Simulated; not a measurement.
# Mg2Si (Fm-3m): a many-body input that goes wrong, and its mend

A first try at the G0W0 gap of Mg2Si (Fm-3m), what the program said, and an input that works.

Main program and level: unnamed code; G0W0 on PBE, plane waves, PAW; PAW set soft_1.

### Step 1. Set-up

It takes space group Fm-3m (No. 225, cubic). The conventional cell has a = 6.350 Å, b = 6.350 Å, c = 6.350 Å, α = 90.00°, β = 90.00°, γ = 90.00°. Nearest to Mg lie 4 Si at 2.75 Å. Nearest to Si lie 8 Mg at 2.75 Å. Farther neighbours are not listed.

The cell and positions come from the Crystallography Open Database and are kept as given unless a step says otherwise.

### Step 2. First try

The input, input.yaml:

```yaml
crystal:
  lattice:
    - [0.0, 3.175, 3.175]
    - [3.175, 0.0, 3.175]
    - [3.175, 3.175, 0.0]
  atoms:
    - { symbol: Mg, position: [0.25, 0.25, 0.25] }
    - { symbol: Mg, position: [0.75, 0.75, 0.75] }
    - { symbol: Si, position: [0.0, 0.0, 0.0] }
kpoints:
  mp_grid: { grid: [4, 4, 4] }
hamiltonian:
  xc: pbe
  pseudopotentials: { kind: paw, paw: { folder: soft_1 } }
scf:
  occupations: { method: fixed }
gw:
  n_empty_bands: 4
  ecut_chi: 40
  qp_bands: [v2, c2]
  qp_kpoints: band_edges
  screening: { model: contour_deformation }
```

The run is started by

```bash
> dft run input.yaml --threads 3 --pin off --max-ram 92160MiB --backend cuda --events-out ev --progress --plain --runs-dir out --devices 1 --max-vram 13GiB
```

Numbers of over 12 decimals in the logs are rounded to 6 here.

What it wrote:

```text
GPUs: using 1 of 1 available (devices: 1).
Engine: dft, x86_64-unknown-linux-gnu
Pseudopotentials: kind: paw
Pseudopotential: Mg, paw, valence charge 10, recommended cutoff 420 eV (normal), soft_1/Mg.paw
Pseudopotential: Si, paw, valence charge 4, recommended cutoff 420 eV (normal), soft_1/Si.paw
Functional definition: PBE
  parameter kappa = 0.804
  parameter beta = 0.066725
  exchange = pbe_x(kappa = kappa, mu = beta*pi^2/3)
  correlation = pbe_c(beta = beta)
device memory: the entry about to start is reckoned to put 0.9 GiB on a device that reports 47.6 GiB free (of which the cap on the GPU budget leaves the run 13.0 GiB)
GPU FFT provider: cuFFT
GPU libraries: cuBLAS 13.8.2, cuFFT 12.4.0, cuSOLVER 12.3.4
Crystal: 3 atoms, lattice volume = 64.012 Å³
Basis set: ecut = 420 eV, 1243 PW (Γ)
Bands: 16, of which v1, the nominal top of the filled ones, is band 12 counted from 1 (11 counted from 0)
Symmetry: 48 space group operations
Space group: Fm-3m (ITA 225), of the structure as read, at distance tolerance 4.0e-5 Å
k-points: 8 of 64
Non-local potential: Mg, projectors of the file, l = 0: 3, l = 1: 2, l = 2: 1
Non-local potential: Si, projectors of the file, l = 0: 2, l = 1: 2, l = 2: 1
PAW form: soft (Blöchl's): semilocal exchange-correlation on the pseudo side does not see the compensation charge
PAW one-centre angular grid: Mg, 110 points (default); XC on 64 Gauss nodes
PAW one-centre angular grid: Si, 110 points (default); XC on 64 Gauss nodes
Initial density: superposition of atomic densities (chi_scale 0.1, normalization cell, long waves kept (reshape's long-wave potential 0.00 eV rms))
Initial wavefunctions: pseudopotential atomic-orbital guess
GPU buffer pool allocated for 32768 grid points (all kernels)
GPU transforms: local potential and band sums: pruned to the plane-wave sphere, on 30×30×30
Functional: x = pbe(κ = 0.804, μ = 0.219515), c = pbe(β = 0.066725)
SCF iter   1: F=—  HF=-4484.056944 eV  |F-HF|=—  |Δ(HF+E_count)|=         —  Δρ=3.04e-2  dr2=1.28e0  ethr=3.10e-3  ⟨swp⟩=4.8  Hψ=598  notcnv=0  defer=9
preconditioner: auto → none  [insulator: Δε(μ)=0.754 eV  Ē_g=7.249 eV  n_scr=14 (ndim 8)  ℏωp=13.1 eV  f_vac=0.000  ε∞_Penn≈4.3]
SCF iter   2: F=—  HF=-4483.724623 eV  |F-HF|=—  |Δ(HF+E_count)|=   3.32e-1  Δρ=1.12e-2  dr2=6.98e-2  ethr=3.10e-3  ⟨swp⟩=3.0  Hψ=262  notcnv=0  defer=9
SCF iter   3: F=—  HF=-4483.729608 eV  |F-HF|=—  |Δ(HF+E_count)|=   4.99e-3  Δρ=4.97e-3  dr2=1.47e-2  ethr=2.91e-4  ⟨swp⟩=2.0  Hψ=149  notcnv=0  defer=11
SCF iter   4: F=—  HF=-4483.732590 eV  |F-HF|=—  |Δ(HF+E_count)|=   2.98e-3  Δρ=2.12e-4  dr2=2.41e-5  ethr=6.12e-5  ⟨swp⟩=2.0  Hψ=177  notcnv=0  defer=11
SCF iter   5: F=—  HF=-4483.732609 eV  |F-HF|=—  |Δ(HF+E_count)|=   1.88e-5  Δρ=5.99e-5  dr2=1.03e-6  ethr=1.01e-7  ⟨swp⟩=2.8  Hψ=221  notcnv=0  defer=7
SCF iter   6: F=-4483.732610 eV  HF=-4483.732610 eV  |F-HF|=3.00e-8  |Δ(HF+E_count)|=   1.61e-6  Δρ=5.39e-6  dr2=4.19e-8  ethr=4.17e-10  ⟨swp⟩=5.9  Hψ=553  notcnv=0
SCF 1 converged in 6 iterations: F = -4483.732610 eV  dr2 = 4.19e-8
[...]
device memory: the entry about to start is reckoned to put 1.3 GiB on a device that reports 47.6 GiB free (of which the cap on the GPU budget leaves the run 13.0 GiB)
NSCF: frozen V_eff on 8 k-points
[...]
device memory: the entry about to start is reckoned to put 0.9 GiB on a device that reports 47.6 GiB free (of which the cap on the GPU budget leaves the run 13.0 GiB)
NSCF: frozen V_eff on 8 k-points
G₀W₀ screening: q 1/8
[... further progress lines ...]
device memory: the entry about to start is reckoned to put 0.3 GiB on a device that reports 47.5 GiB free (of which the cap on the GPU budget leaves the run 13.0 GiB)
NSCF: frozen V_eff on 1 k-points
device memory: the entry about to start is reckoned to put 0.3 GiB on a device that reports 47.5 GiB free (of which the cap on the GPU budget leaves the run 13.0 GiB)
NSCF: frozen V_eff on 1 k-points
device memory: the entry about to start is reckoned to put 0.3 GiB on a device that reports 47.5 GiB free (of which the cap on the GPU budget leaves the run 13.0 GiB)
NSCF: frozen V_eff on 1 k-points
SCF converged after 6 iterations
Free energy (F): -4483.732610 eV
Harris-Foulkes:  -4483.732610 eV  (|F-HF|=3.00e-8)
Internal energy: -4483.732610 eV  (E = F + TS)
E sigma→0 (E₀):  -4483.732610 eV
Fermi energy:    5.902949 eV
--- Per-component energies (eV) ---
  E_band       = -704.778922
  E_kinetic    = 179.958247
  E_local      = -3583.470323  (includes V_loc(G=0)·N_el)
  E_nonlocal   = 412.903278
  E_hartree    = 1245.311179
  E_xc         = -109.015791
  E_vxc        = -115.592259  (∫ρ·V_xc dr)
  E_paw        = -1113.956554  (= ΣΔE_a)
  E_vpaw       = -89.197771  (= ΣTr[D̂ρ^β])
  E_aug_tail   = -0.000258  (compensation charges beyond the density's cutoff)
  E_ewald      = -1515.462388
  E_smearing   = -0.000000  (= −TS)
  E_closure    = 0.000000  (closes the sum)
  Σ components = -4483.732610   (vs F -4483.732610, Δ=0.00e0)
--- Band table (eV; the first three rows and the last of 8) ---
  k-point 0: bands = [... 8 lower, -3.2172, 5.9029, 5.9029, 5.9029, 7.7768, 8.4412, 8.4412, 8.4412]
  k-point 1: bands = [... 8 lower, -2.6729, 3.1041, 5.4687, 5.4687, 7.5435, 8.8918, 8.8918, 10.7283]
  k-point 2: bands = [... 8 lower, -1.7749, 1.1233, 5.1979, 5.1979, 7.1446, 8.4238, 8.4238, 10.8767]
  k-point 7: bands = [... 8 lower, -1.1608, 2.2850, 2.2850, 3.2297, 8.5549, 9.4445, 9.4445, 9.7782]
--- G₀W₀: contour deformation, 8 samples at zero and on the imaginary axis and 1 off it, 64 q-points, 4 empty bands' worth ---
  eigenvalues of the whole cell's RPA ε∞ on this k-mesh (on a slab, of 1 + 4πα/V) = 28.0853, 28.0853, 28.0853; static W/v taken at q = 0 is 0.035606
  gw.qp_kpoints: band_edges: 6 of 8 stored k-points solved, in 1 pass; an edge of the gap read off the rows below is read off those points alone
    valence top: of the k-points left out ik 5 came nearest to being solved in a further pass, in band 12 (counted from 1, as in the quasiparticle table): it holds the edge there only if its correction is more favourable than any solved in that band by at least 0.810 eV; those differ by 0.410 eV
    conduction bottom: of the k-points left out ik 5 came nearest to being solved in a further pass, in band 13 (counted from 1, as in the quasiparticle table): it holds the edge there only if its correction is more favourable than any solved in that band by at least 1.603 eV; those differ by 0.605 eV
  `?` marks the rows in doubt; gw_qp.tsv's column doubts and the gw_qp event give each row's grounds
    ik  band        ε_KS         Σx   Σc(E_QP)       V_xc       Z   E_QP_lin       E_QP  E_QP is
     0    11      5.9029   -12.5918     2.1886   -11.3255  0.7714     6.8140     6.8253  root
     0    12      5.9029   -12.5918     2.1886   -11.3255  0.7714     6.8140     6.8253  root
     0    13      7.7768    -6.9792    -2.4469   -11.1579  0.7961     9.5718     9.5086  root
     0    14      8.4412    -5.8124    -2.3927    -9.8250  0.7793    10.1062    10.0611  root
     1    11      5.4687   -12.6045     2.2314   -11.1918  0.7645     6.2792     6.2875  root
     1    12      5.4687   -12.6045     2.2314   -11.1918  0.7645     6.2792     6.2875  root
     1    13      7.5435    -6.5995    -2.3680   -10.6018  0.7872     9.2205     9.1779  root
     1    14      8.8918    -5.3999    -2.5315    -9.5774  0.7835    10.5997    10.5379  root
     2    11      5.1979   -12.7990     2.3449   -11.2044  0.7586     5.9399     5.9481  root
     2    12      5.1979   -12.7990     2.3449   -11.2044  0.7586     5.9399     5.9481  root
     2    13      7.1446    -6.8594    -2.3548   -10.7725  0.7868     8.7444     8.7030  root
     2    14      8.4238    -4.9798    -2.5012    -9.0215  0.7866    10.0085     9.9644  root
     3    11      4.6408   -12.5696     2.4408   -10.7811  0.7471     5.2848     5.2931  root
     3    12      4.6408   -12.5696     2.4408   -10.7811  0.7471     5.2848     5.2931  root
[...]
3    14      7.6589    -4.6115    -2.3784    -8.4343  0.7904     9.1331     9.1034  root ?
[...]
4    14      9.0369    -5.5783    -2.5221    -9.8159  0.7848    10.8061    10.7525  root
     6    11      3.9486   -12.8670     2.7136   -10.6662  0.7322     4.4569     4.4614  root
     6    12      3.9486   -12.8670     2.7136   -10.6662  0.7322     4.4569     4.4614  root
     6    13      6.0763    -4.7740    -2.1986    -8.0995  0.7916     7.2179     7.2032  root
     6    14      6.2799    -6.2914    -2.1429    -9.8326  0.7840     7.7035     7.6784  root
```

Run time: 8.1 s. Hardware: 1 × NVIDIA H100 80GB HBM3 (shared by 6 runs) with 3 threads of AMD EPYC 7R13 (Zen 3), shared host; peak memory 0.96 GiB.

The column dr2 measures how far the density is from self-consistency, as an energy; F and HF (Harris–Foulkes) agree once it is small.

**What went wrong?**

The run ended normally, though the input holds a fault or crude settings.

The fault: four empty bands in G0W0. The sums over empty states are cut off almost at the gap, so screening and correlation are far from complete.

It printed a gap of 0.38 eV, which is an artefact of the settings.

### Step 3. A better input

G0W0 replaces the xc potential by the self-energy, built once from these orbitals. Only a window of levels is corrected, while the sums run over the empty bands that the input names. This step takes PAW set soft_1 files.

input.yaml, as its differences from that of step 2:

```diff
@@ -17,4 +17,4 @@
 gw:
-  n_empty_bands: 4
-  ecut_chi: 40
+  n_empty_bands: 191
+  ecut_chi: 120
   qp_bands: [v2, c2]
```

What it wrote:

```text
GPUs: using 1 of 1 available (devices: 1).
[...]
GPU FFT provider: cuFFT
GPU libraries: cuBLAS 13.8.2, cuFFT 12.4.0, cuSOLVER 12.3.4
Crystal: 3 atoms, lattice volume = 64.012 Å³
Basis set: ecut = 420 eV, 1243 PW (Γ)
Bands: 16, of which v1, the nominal top of the filled ones, is band 12 counted from 1 (11 counted from 0)
[... 1 set-up line as in the run before ...]
[...]
k-points: 8 of 64
[...]
GPU buffer pool allocated for 32768 grid points (all kernels)
[...]
SCF iter   1: F=—  HF=-4484.056944 eV  |F-HF|=—  |Δ(HF+E_count)|=         —  Δρ=3.04e-2  dr2=1.28e0  ethr=3.10e-3  ⟨swp⟩=4.8  Hψ=598  notcnv=0  defer=9
[...]
SCF iter   6: F=-4483.732610 eV  HF=-4483.732610 eV  |F-HF|=3.00e-8  |Δ(HF+E_count)|=   1.61e-6  Δρ=5.39e-6  dr2=4.19e-8  ethr=4.17e-10  ⟨swp⟩=5.9  Hψ=553  notcnv=0
SCF 1 converged in 6 iterations: F = -4483.732610 eV  dr2 = 4.19e-8
[...]
0    11      5.9029   -12.5918     0.8042   -11.3255  0.7412     5.4390     5.4410  root
     0    12      5.9029   -12.5918     0.8042   -11.3255  0.7412     5.4390     5.4410  root
     0    13      7.7768    -6.9792    -4.1558   -11.1579  0.7499     7.7998     7.7997  root
     0    14      8.4412    -5.8124    -4.0147    -9.8250  0.7439     8.4391     8.4391  root
     1    11      5.4687   -12.6045     0.9466   -11.1918  0.7388     5.0000     5.0026  root
     1    12      5.4687   -12.6045     0.9466   -11.1918  0.7388     5.0000     5.0026  root
     1    13      7.5435    -6.5995    -3.9730   -10.6018  0.7503     7.5728     7.5728  root
     1    14      8.8918    -5.3999    -4.1973    -9.5774  0.7421     8.8720     8.8720  root
[...]
6    11      3.9486   -12.8670     1.6933   -10.6662  0.7209     3.4360     3.4411  root
     6    12      3.9486   -12.8670     1.6933   -10.6662  0.7209     3.4360     3.4411  root
     6    13      6.0763    -4.7740    -3.4572    -8.0995  0.7639     5.9448     5.9446  root
     6    14      6.2799    -6.2914    -3.5392    -9.8326  0.7577     6.2820     6.2820  root
[key lines of the parts left out:]
SCF converged after 6 iterations
Free energy (F): -4483.732610 eV
Fermi energy:    5.902949 eV
```

Wall time 19 s (1 × NVIDIA H100 80GB HBM3 (shared by 6 runs) with 3 threads); peak memory 1.1 GiB.

Numbers from this step:

| Quantity | Value |
| --- | --- |
| bands summed | 203 |
| RPA ε∞ on this mesh (eigenvalues) | 28.22, 28.22, 28.22 |
| plane waves in the screening matrix | 181 |
| q-points in the mesh | 64 |
| G0W0 gap on the mesh | 0.5037 eV |
| k of the valence top | 0, 0, 0 |
| k of the conduction bottom | 0, -0.5, -0.5 |
| starting gap on the mesh | 0.1733 eV |
| Z at the valence top | 0.7412 |
| Z at the conduction bottom | 0.7639 |
| least direct G0W0 gap on the computed points | 2.359 eV |

The gap on the mesh goes from 0.17 eV to 0.50 eV, a correction of +0.33 eV. Between the two edge states, bare exchange in place of the xc potential would open the gap by 4.59 eV, and correlation takes back 4.26 eV.

### Step 4. What came out

* first try: converged after 8.1 s
* better run: G0W0 gap on the mesh 0.50 eV (4×4×4 mesh, 191 empty bands, screening to 120 eV, PAW set soft_1 files)

The second run differs in: empty bands and screening cutoff (eV). Bands and cutoff are finite, so the gap is not at the basis limit. The miss can reach some tenths of an eV and take either sign; the mesh is an error of its own. The 4×4×4 mesh is coarse for this cell (its supercell is 18 Å along the shortest edge). The RPA ε∞ on it, from the PBE start, is 28.22; such meshes misread the long-range screening, most where the gap is narrow. The RPA ε∞ on this mesh reaches over 25; with a narrow direct gap a coarse mesh can overstate it, and the correction is then too small.

[Paths, hosts, dates, memory and timing lines, banners, echoed tables and standing remarks are left out of the program output.]

[Logs are printed without paths, hosts, clocks, repeated set-up lines and the standing remarks that a program may print on its own settings, such as how far it seeks lower states.]

[Runs of the session that timed out or met a known fault of the program may be left out.]

[Cells called generated may have been cut or substituted from an entry of the Crystallography Open Database or the Materials Project.]

[Hosts, paths, dates, database ids (printed as entryN), source tags and the programs' standing remarks are cut or masked in the printed files.]
